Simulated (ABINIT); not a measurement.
# Beyond one shot: KI (Cmcm), part 2 of 3

Wanted: G0W0 and self-consistent gaps of KI (Cmcm), with the cost of the cycles.

ABINIT 10.8.3; LDA and many-body steps on it, plane waves. Known limits of the many-body steps: not at the basis limit; no spin-orbit coupling; coarse k mesh.

So far. Step 7 (evGW0, cycle 3): Against the cycle before, the gap moves by +0.009 eV.

## 8. Screening, 3×3×1 mesh, 138 bands, screening to 106.1 eV

This step: RPA screening on LDA, plane waves, norm-conserving pseudopotentials.

File run.abi:

```
acell 3*1.0 Angstrom
rprim 
  2.512660000000 -4.255227000000 0.000000000000
  2.512660000000 4.255227000000 0.000000000000
  0.000000000000 0.000000000000 8.676589000000
ntypat 2
znucl 19 53
natom 4
typat 1 1 2 2
xred 
  0.500000000000 0.500000000000 0.500000000000
  0.500000000000 0.500000000000 0.000000000000
  0.840230000000 0.159770000000 0.250000000000
  0.159770000000 0.840230000000 0.750000000000
pp_dirpath "pseudos"
pseudos "K.upf, I.upf"
ecut 32
ngkpt 3 3 1
nshiftk 1
shiftk 0 0 0
kptopt 1
chksymbreak 0
istwfk *1
occopt 1
irdwfk 1
optdriver 3
nband 138
ecuteps 3.9
inclvkb 2
awtr 1
symchi 1
gwcalctyp 10
mbpt_sciss 2.595 eV
nqptdm 1
qptdm 
  0 0 0
indata_prefix "in"
outdata_prefix "out"
tmpdata_prefix "tmp"
```

The run is started by

```
$ OMP_NUM_THREADS=1 mpirun -n 8 abinit run.abi > log
```

The program printed:

```text
.Version 10.8.3 of ABINIT. v10.8.2 released Aug 2026.

 Symmetries : space group Cm c m (# 63); Bravais oC (1-face-center ortho.)
[... echo of the input left out ...]
== DATASET  1 ==================================================================
-   mpi_nproc: 8, omp_nthreads: 1 (-1 if OMP is not activated)

--- !DatasetInfo
iteration_state: {dtset: 1, }
dimensions: {natom: 4, nkpt: 4, mband: 138, nsppol: 1, nspinor: 1, nspden: 1, mpw: 10852, }
cutoff_energies: {ecut:  32.0, pawecutdg:  -1.0, }
electrons: {nelect:   3.20000000E+01, charge:   0.00000000E+00, occopt:   1.00000000E+00, tsmear:   1.00000000E-02, }

 SCREENING: Calculation of the susceptibility and dielectric matrices

 Based on a program developped by R.W. Godby, V. Olevano, G. Onida, and L. Reining.
 Incorporated in ABINIT by V. Olevano, G.-M. Rignanese, and M. Torrent.
.Using double precision arithmetic ; gwpc =  8

[... cell and pseudopotentials left out ...]
--------------------------------------------------------------------------------

 ==== K-mesh for the wavefunctions ====
 Number of points in the irreducible wedge :     4
[... list of points left out ...]
 Together with  8 symmetry operations and time-reversal symmetry
 yields     9 points in the full Brillouin Zone.

 ==== Q-mesh for the screening function ====
 Number of points in the irreducible wedge :     4
[... list of points left out ...]
 Together with  8 symmetry operations and time-reversal symmetry
 yields     9 points in the full Brillouin Zone.

 setmesh: FFT mesh size selected  =    30x   30x   60
          total number of points  =        54000

 vcoul_init : cutoff-mode = AUXILIARY_FUNCTION
 q-points for optical limit:   1
     1)      0.000010    0.000020    0.000030

 Dielectric matrix will be calculated only for some
 selected q points provided by the user through the input variables
 nqptdm and qptdm

- screening: taking advantage of time-reversal symmetry
- Maximum band index for partially occupied states nbvw = 16
- Remaining bands to be divided among processors   nbcw = 122
- Number of bands treated by each node ~15

 rdqps: reading QP wavefunctions of the previous step
        looking for file in_QPS
 file not found, 1st iteration initialized with KS eigenelements

 screening : performing a first self-consistency
 update of the energies in W by a scissor operator
 applying a scissor operator of [eV] :   2.595

 Number of electrons calculated from density =   32.0000; Expected =   32.0000
 average of density, n =  0.025557
 r_s =    2.1060
 omega_plasma =   15.4211 [eV]

 calculating chi0 at frequencies [eV] :
  1    0.000000E+00    0.000000E+00
  2    0.000000E+00    1.542107E+01

--------------------------------------------------------------------------------
  q-point number  1        q = ( 0.000000, 0.000000, 0.000000) [r.l.u.]
--------------------------------------------------------------------------------
[... chi0 elements left out ...]
 For q-point:  0.000010 0.000020 0.000030
  dielectric constant =   2.4212
  dielectric constant without local fields =   2.8340

  Average fulfillment of the sum rule on Im[epsilon] for q-point    1 :     84.85  [%]
[... wings left out ...]
== END DATASET(S) ==============================================================
================================================================================

 -outvars: echo values of variables after computation  --------
           etotal      0.0000000000E+00
            nband         138
             nkpt           4
          spgroup          63
 [... the other variables as echoed above ...]

 Calculation completed.
```

Elapsed: 18 s, on 8 MPI ranks of Arm Neoverse N1, shared host; peak memory 1.9 GiB; 2.4 min of CPU time.

This step gave:

- ε∞ with local fields, on this mesh, along the program's q direction: 2.421
- the same without local fields: 2.834
- plasma frequency: 15.42 eV
- plane waves in the screening matrix: 461

This screening uses the functional's bands under a rigid shift, the mean opening of the cycle before.

## 9. Screening, 3×3×1 mesh, 138 bands, screening to 106.1 eV

This step: RPA screening on LDA from quasiparticle energies, plane waves, norm-conserving pseudopotentials.

Changes to run.abi since step 8:

```diff
@@ -31,7 +31,9 @@
 symchi 1
+irdqps 1
 gwcalctyp 10
-mbpt_sciss 2.595 eV
-nqptdm 1
+nqptdm 3
 qptdm 
-  0 0 0
+  0.3333333333 0.0000000000 0.0000000000
+  0.3333333333 0.3333333333 0.0000000000
+  -0.3333333333 0.3333333333 0.0000000000
 indata_prefix "in"
```

File mrgscr.stdin:

```
2
merged
q0_SCR
out_SCR
1
```

The run is started by

```
$ OMP_NUM_THREADS=1 mpirun -n 8 abinit run.abi > log; mrgscr < mrgscr.stdin
```

The program printed:

```text
.Version 10.8.3 of ABINIT. v10.8.2 released Aug 2026.

 Symmetries : space group Cm c m (# 63); Bravais oC (1-face-center ortho.)
[... echo of the input left out ...]
== DATASET  1 ==================================================================
-   mpi_nproc: 8, omp_nthreads: 1 (-1 if OMP is not activated)

--- !DatasetInfo
iteration_state: {dtset: 1, }
dimensions: {natom: 4, nkpt: 4, mband: 138, nsppol: 1, nspinor: 1, nspden: 1, mpw: 10852, }
cutoff_energies: {ecut:  32.0, pawecutdg:  -1.0, }
[...]
q-point number  1        q = ( 0.333333, 0.000000, 0.000000) [r.l.u.]
--------------------------------------------------------------------------------
[... chi0 elements left out ...]
  Average fulfillment of the sum rule on Im[epsilon] for q-point    2 :     84.04  [%]

--------------------------------------------------------------------------------
  q-point number  2        q = ( 0.333333, 0.333333, 0.000000) [r.l.u.]
--------------------------------------------------------------------------------
[... chi0 elements left out ...]
  Average fulfillment of the sum rule on Im[epsilon] for q-point    3 :     80.68  [%]

 [... 1 further q-points ...]
```

The job ended after 16 s (8 MPI ranks; peak memory 1.6 GiB; 2.1 min of CPU time).

This step gave:

```yaml
plasma_frequency: 15.42 eV
plane_waves_in_the_screening_matrix: 461
```

This screening reads the quasiparticle levels of the cycle before.

## 10. evGW, cycle 1

This step: evGW on LDA, plane waves, norm-conserving pseudopotentials.

Changes to run.abi since step 9:

```diff
@@ -25,12 +25,10 @@
 irdwfk 1
-optdriver 3
+optdriver 4
 nband 138
-ecuteps 3.9
-inclvkb 2
-awtr 1
-symchi 1
-irdqps 1
 gwcalctyp 10
-nqptdm 3
-qptdm 
+ecutsigx 32
+symsigma 1
+nkptgw 4
+kptgw 
+  0.0000000000 0.0000000000 0.0000000000
   0.3333333333 0.0000000000 0.0000000000
@@ -38,2 +36,11 @@
   -0.3333333333 0.3333333333 0.0000000000
+bdgw 
+  11 20
+  11 20
+  11 20
+  11 20
+ecuteps 3.9
+irdscr 1
+ppmodel 1
+irdqps 1
 indata_prefix "in"
```

The run is started by

```
$ OMP_NUM_THREADS=1 mpirun -n 8 abinit run.abi > log
```

The program printed:

```text
.Version 10.8.3 of ABINIT. v10.8.2 released Aug 2026.

 Symmetries : space group Cm c m (# 63); Bravais oC (1-face-center ortho.)
[... echo of the input left out ...]
== DATASET  1 ==================================================================
-   mpi_nproc: 8, omp_nthreads: 1 (-1 if OMP is not activated)

--- !DatasetInfo
iteration_state: {dtset: 1, }
dimensions: {natom: 4, nkpt: 4, mband: 138, nsppol: 1, nspinor: 1, nspden: 1, mpw: 10852, }
cutoff_energies: {ecut:  32.0, pawecutdg:  -1.0, }
[...]
.  kptgw no:  2; Maximum DeltaE = (   0.212   0.005) for band index: 10
.  kptgw no:  3; Maximum DeltaE = (   0.198  -0.000) for band index:  8
.  kptgw no:  4; Maximum DeltaE = (   0.205   0.000) for band index: 10

== END DATASET(S) ==============================================================
================================================================================

 -outvars: echo values of variables after computation  --------
           etotal      0.0000000000E+00
            nband         138
             nkpt           4
          spgroup          63
 [... the other variables as echoed above ...]

 Calculation completed.
```

It took 91 s on 8 MPI ranks; peak memory 2.5 GiB; 12 min of CPU time.

This step gave:

| Quantity | Value |
| --- | --- |
| quasiparticle gap on the mesh | 6.293 eV |
| gap of the density functional on the mesh | 3.387 eV |
| k of the valence top | 0, 0, 0 |
| k of the conduction bottom | 0, 0, 0 |
| least direct quasiparticle gap on the computed points | 6.293 eV |

Against G0W0 in ABINIT (3×3×1 mesh, 138 bands, screening to 106.1 eV, Godby-Needs plasmon pole), the gap moves by +0.736 eV.

## 11. Screening, 3×3×1 mesh, 138 bands, screening to 106.1 eV

This step: RPA screening on LDA, plane waves, norm-conserving pseudopotentials.

Changes to run.abi since step 10:

```diff
@@ -25,22 +25,13 @@
 irdwfk 1
-optdriver 4
+optdriver 3
 nband 138
+ecuteps 3.9
+inclvkb 2
+awtr 1
+symchi 1
 gwcalctyp 10
-ecutsigx 32
-symsigma 1
-nkptgw 4
-kptgw 
-  0.0000000000 0.0000000000 0.0000000000
-  0.3333333333 0.0000000000 0.0000000000
-  0.3333333333 0.3333333333 0.0000000000
-  -0.3333333333 0.3333333333 0.0000000000
-bdgw 
-  11 20
-  11 20
-  11 20
-  11 20
-ecuteps 3.9
-irdscr 1
-ppmodel 1
-irdqps 1
+mbpt_sciss 3.050 eV
+nqptdm 1
+qptdm 
+  0 0 0
 indata_prefix "in"
```

The program printed:

```text
.Version 10.8.3 of ABINIT. v10.8.2 released Aug 2026.

 Symmetries : space group Cm c m (# 63); Bravais oC (1-face-center ortho.)
[... echo of the input left out ...]
== DATASET  1 ==================================================================
-   mpi_nproc: 8, omp_nthreads: 1 (-1 if OMP is not activated)

--- !DatasetInfo
iteration_state: {dtset: 1, }
dimensions: {natom: 4, nkpt: 4, mband: 138, nsppol: 1, nspinor: 1, nspden: 1, mpw: 10852, }
cutoff_energies: {ecut:  32.0, pawecutdg:  -1.0, }
[...]
[... chi0 elements left out ...]
 For q-point:  0.000010 0.000020 0.000030
  dielectric constant =   2.3634
  dielectric constant without local fields =   2.7512

  Average fulfillment of the sum rule on Im[epsilon] for q-point    1 :     86.70  [%]
[... wings left out ...]
== END DATASET(S) ==============================================================
================================================================================

 -outvars: echo values of variables after computation  --------
           etotal      0.0000000000E+00
            nband         138
             nkpt           4
          spgroup          63
 [... the other variables as echoed above ...]

 Calculation completed.
```

Elapsed: 18 s, on 8 MPI ranks; peak memory 1.9 GiB; 2.4 min of CPU time.

This step gave:

- ε∞ with local fields, on this mesh, along the program's q direction: 2.363
- the same without local fields: 2.751
- plasma frequency: 15.42 eV
- plane waves in the screening matrix: 461

This screening uses the functional's bands under a rigid shift, the mean opening of the cycle before.

## 12. Screening, 3×3×1 mesh, 138 bands, screening to 106.1 eV

This step: RPA screening on LDA from quasiparticle energies, plane waves, norm-conserving pseudopotentials.

Changes to run.abi since step 11:

```diff
@@ -31,7 +31,9 @@
 symchi 1
+irdqps 1
 gwcalctyp 10
-mbpt_sciss 3.050 eV
-nqptdm 1
+nqptdm 3
 qptdm 
-  0 0 0
+  0.3333333333 0.0000000000 0.0000000000
+  0.3333333333 0.3333333333 0.0000000000
+  -0.3333333333 0.3333333333 0.0000000000
 indata_prefix "in"
```

mrgscr.stdin is that of step 9.

The run is started by

```
$ OMP_NUM_THREADS=1 mpirun -n 8 abinit run.abi > log; mrgscr < mrgscr.stdin
```

The program printed:

```text
.Version 10.8.3 of ABINIT. v10.8.2 released Aug 2026.

 Symmetries : space group Cm c m (# 63); Bravais oC (1-face-center ortho.)
[... echo of the input left out ...]
== DATASET  1 ==================================================================
-   mpi_nproc: 8, omp_nthreads: 1 (-1 if OMP is not activated)

--- !DatasetInfo
iteration_state: {dtset: 1, }
dimensions: {natom: 4, nkpt: 4, mband: 138, nsppol: 1, nspinor: 1, nspden: 1, mpw: 10852, }
cutoff_energies: {ecut:  32.0, pawecutdg:  -1.0, }
[...]
q-point number  1        q = ( 0.333333, 0.000000, 0.000000) [r.l.u.]
--------------------------------------------------------------------------------
[... chi0 elements left out ...]
  Average fulfillment of the sum rule on Im[epsilon] for q-point    2 :     84.99  [%]

--------------------------------------------------------------------------------
  q-point number  2        q = ( 0.333333, 0.333333, 0.000000) [r.l.u.]
--------------------------------------------------------------------------------
[... chi0 elements left out ...]
  Average fulfillment of the sum rule on Im[epsilon] for q-point    3 :     81.44  [%]

 [... 1 further q-points ...]
```

Elapsed: 16 s, on 8 MPI ranks; peak memory 1.6 GiB; 2.1 min of CPU time.

Numbers from this step:

| Item | Value |
| --- | --- |
| plasma frequency | 15.42 eV |
| plane waves in the screening matrix | 461 |

This screening reads the quasiparticle levels of the cycle before.

## 13. evGW, cycle 2

This step: evGW on LDA, plane waves, norm-conserving pseudopotentials.

Changes to run.abi since step 12:

```diff
@@ -25,12 +25,10 @@
 irdwfk 1
-optdriver 3
+optdriver 4
 nband 138
-ecuteps 3.9
-inclvkb 2
-awtr 1
-symchi 1
-irdqps 1
 gwcalctyp 10
-nqptdm 3
-qptdm 
+ecutsigx 32
+symsigma 1
+nkptgw 4
+kptgw 
+  0.0000000000 0.0000000000 0.0000000000
   0.3333333333 0.0000000000 0.0000000000
@@ -38,2 +36,11 @@
   -0.3333333333 0.3333333333 0.0000000000
+bdgw 
+  11 20
+  11 20
+  11 20
+  11 20
+ecuteps 3.9
+irdscr 1
+ppmodel 1
+irdqps 1
 indata_prefix "in"
```

The run is started by

```
$ OMP_NUM_THREADS=1 mpirun -n 8 abinit run.abi > log
```

The program printed:

```text
.Version 10.8.3 of ABINIT. v10.8.2 released Aug 2026.

 Symmetries : space group Cm c m (# 63); Bravais oC (1-face-center ortho.)
[... echo of the input left out ...]
== DATASET  1 ==================================================================
-   mpi_nproc: 8, omp_nthreads: 1 (-1 if OMP is not activated)

--- !DatasetInfo
iteration_state: {dtset: 1, }
dimensions: {natom: 4, nkpt: 4, mband: 138, nsppol: 1, nspinor: 1, nspden: 1, mpw: 10852, }
cutoff_energies: {ecut:  32.0, pawecutdg:  -1.0, }
[...]
.  kptgw no:  2; Maximum DeltaE = (  -0.016   0.000) for band index:  2
.  kptgw no:  3; Maximum DeltaE = (  -0.017  -0.000) for band index:  4
.  kptgw no:  4; Maximum DeltaE = (  -0.017  -0.000) for band index:  2

== END DATASET(S) ==============================================================
================================================================================

 -outvars: echo values of variables after computation  --------
           etotal      0.0000000000E+00
            nband         138
             nkpt           4
          spgroup          63
 [... the other variables as echoed above ...]

 Calculation completed.
```

Elapsed: 93 s, on 8 MPI ranks; peak memory 2.7 GiB.

Numbers from this step:

| Item | Value |
| --- | --- |
| quasiparticle gap on the mesh | 6.329 eV |
| gap of the density functional on the mesh | 3.387 eV |
| k of the valence top | 0, 0, 0 |
| k of the conduction bottom | 0, 0, 0 |
| least direct quasiparticle gap on the computed points | 6.329 eV |

Against the cycle before, the gap moves by +0.036 eV.

## 14. Screening, 3×3×1 mesh, 138 bands, screening to 106.1 eV

This step: RPA screening on LDA, plane waves, norm-conserving pseudopotentials.

Changes to run.abi since step 13:

```diff
@@ -25,22 +25,13 @@
 irdwfk 1
-optdriver 4
+optdriver 3
 nband 138
+ecuteps 3.9
+inclvkb 2
+awtr 1
+symchi 1
 gwcalctyp 10
-ecutsigx 32
-symsigma 1
-nkptgw 4
-kptgw 
-  0.0000000000 0.0000000000 0.0000000000
-  0.3333333333 0.0000000000 0.0000000000
-  0.3333333333 0.3333333333 0.0000000000
-  -0.3333333333 0.3333333333 0.0000000000
-bdgw 
-  11 20
-  11 20
-  11 20
-  11 20
-ecuteps 3.9
-irdscr 1
-ppmodel 1
-irdqps 1
+mbpt_sciss 3.084 eV
+nqptdm 1
+qptdm 
+  0 0 0
 indata_prefix "in"
```

The program printed:

```text
.Version 10.8.3 of ABINIT. v10.8.2 released Aug 2026.

 Symmetries : space group Cm c m (# 63); Bravais oC (1-face-center ortho.)
[... echo of the input left out ...]
== DATASET  1 ==================================================================
-   mpi_nproc: 8, omp_nthreads: 1 (-1 if OMP is not activated)

--- !DatasetInfo
iteration_state: {dtset: 1, }
dimensions: {natom: 4, nkpt: 4, mband: 138, nsppol: 1, nspinor: 1, nspden: 1, mpw: 10852, }
cutoff_energies: {ecut:  32.0, pawecutdg:  -1.0, }
[...]
[... chi0 elements left out ...]
 For q-point:  0.000010 0.000020 0.000030
  dielectric constant =   2.3594
  dielectric constant without local fields =   2.7453

  Average fulfillment of the sum rule on Im[epsilon] for q-point    1 :     86.84  [%]
[... wings left out ...]
== END DATASET(S) ==============================================================
================================================================================

 -outvars: echo values of variables after computation  --------
           etotal      0.0000000000E+00
            nband         138
             nkpt           4
          spgroup          63
 [... the other variables as echoed above ...]

 Calculation completed.
```

The job ended after 18 s (8 MPI ranks; peak memory 1.9 GiB).

This step gave:

- ε∞ with local fields, on this mesh, along the program's q direction: 2.359
- the same without local fields: 2.745
- plasma frequency: 15.42 eV
- plane waves in the screening matrix: 461

This screening uses the functional's bands under a rigid shift, the mean opening of the cycle before.

(Continued in part 3 of 3.)

[Paths, hosts, dates, memory and timing lines, banners, echoed tables and standing remarks are left out of the program output.]

[Logs are printed without paths, hosts, clocks, repeated set-up lines and the standing remarks that a program may print on its own settings, such as how far it seeks lower states.]

[Runs of the session that timed out or met a known fault of the program may be left out.]

[Hosts, paths, dates, database ids (printed as entryN), source tags and the programs' standing remarks are cut or masked in the printed files.]

[G0W0 gaps are taken among the corrected bands and points alone; a level outside them can change the order at an edge.]

[Where the unnamed code stands beside ABINIT at settings called matched, ABINIT's density can come from a denser mesh and the files from another edition; pairs whose starting gaps differed by over 0.03 eV were left out, so agreement reads better than it is.]
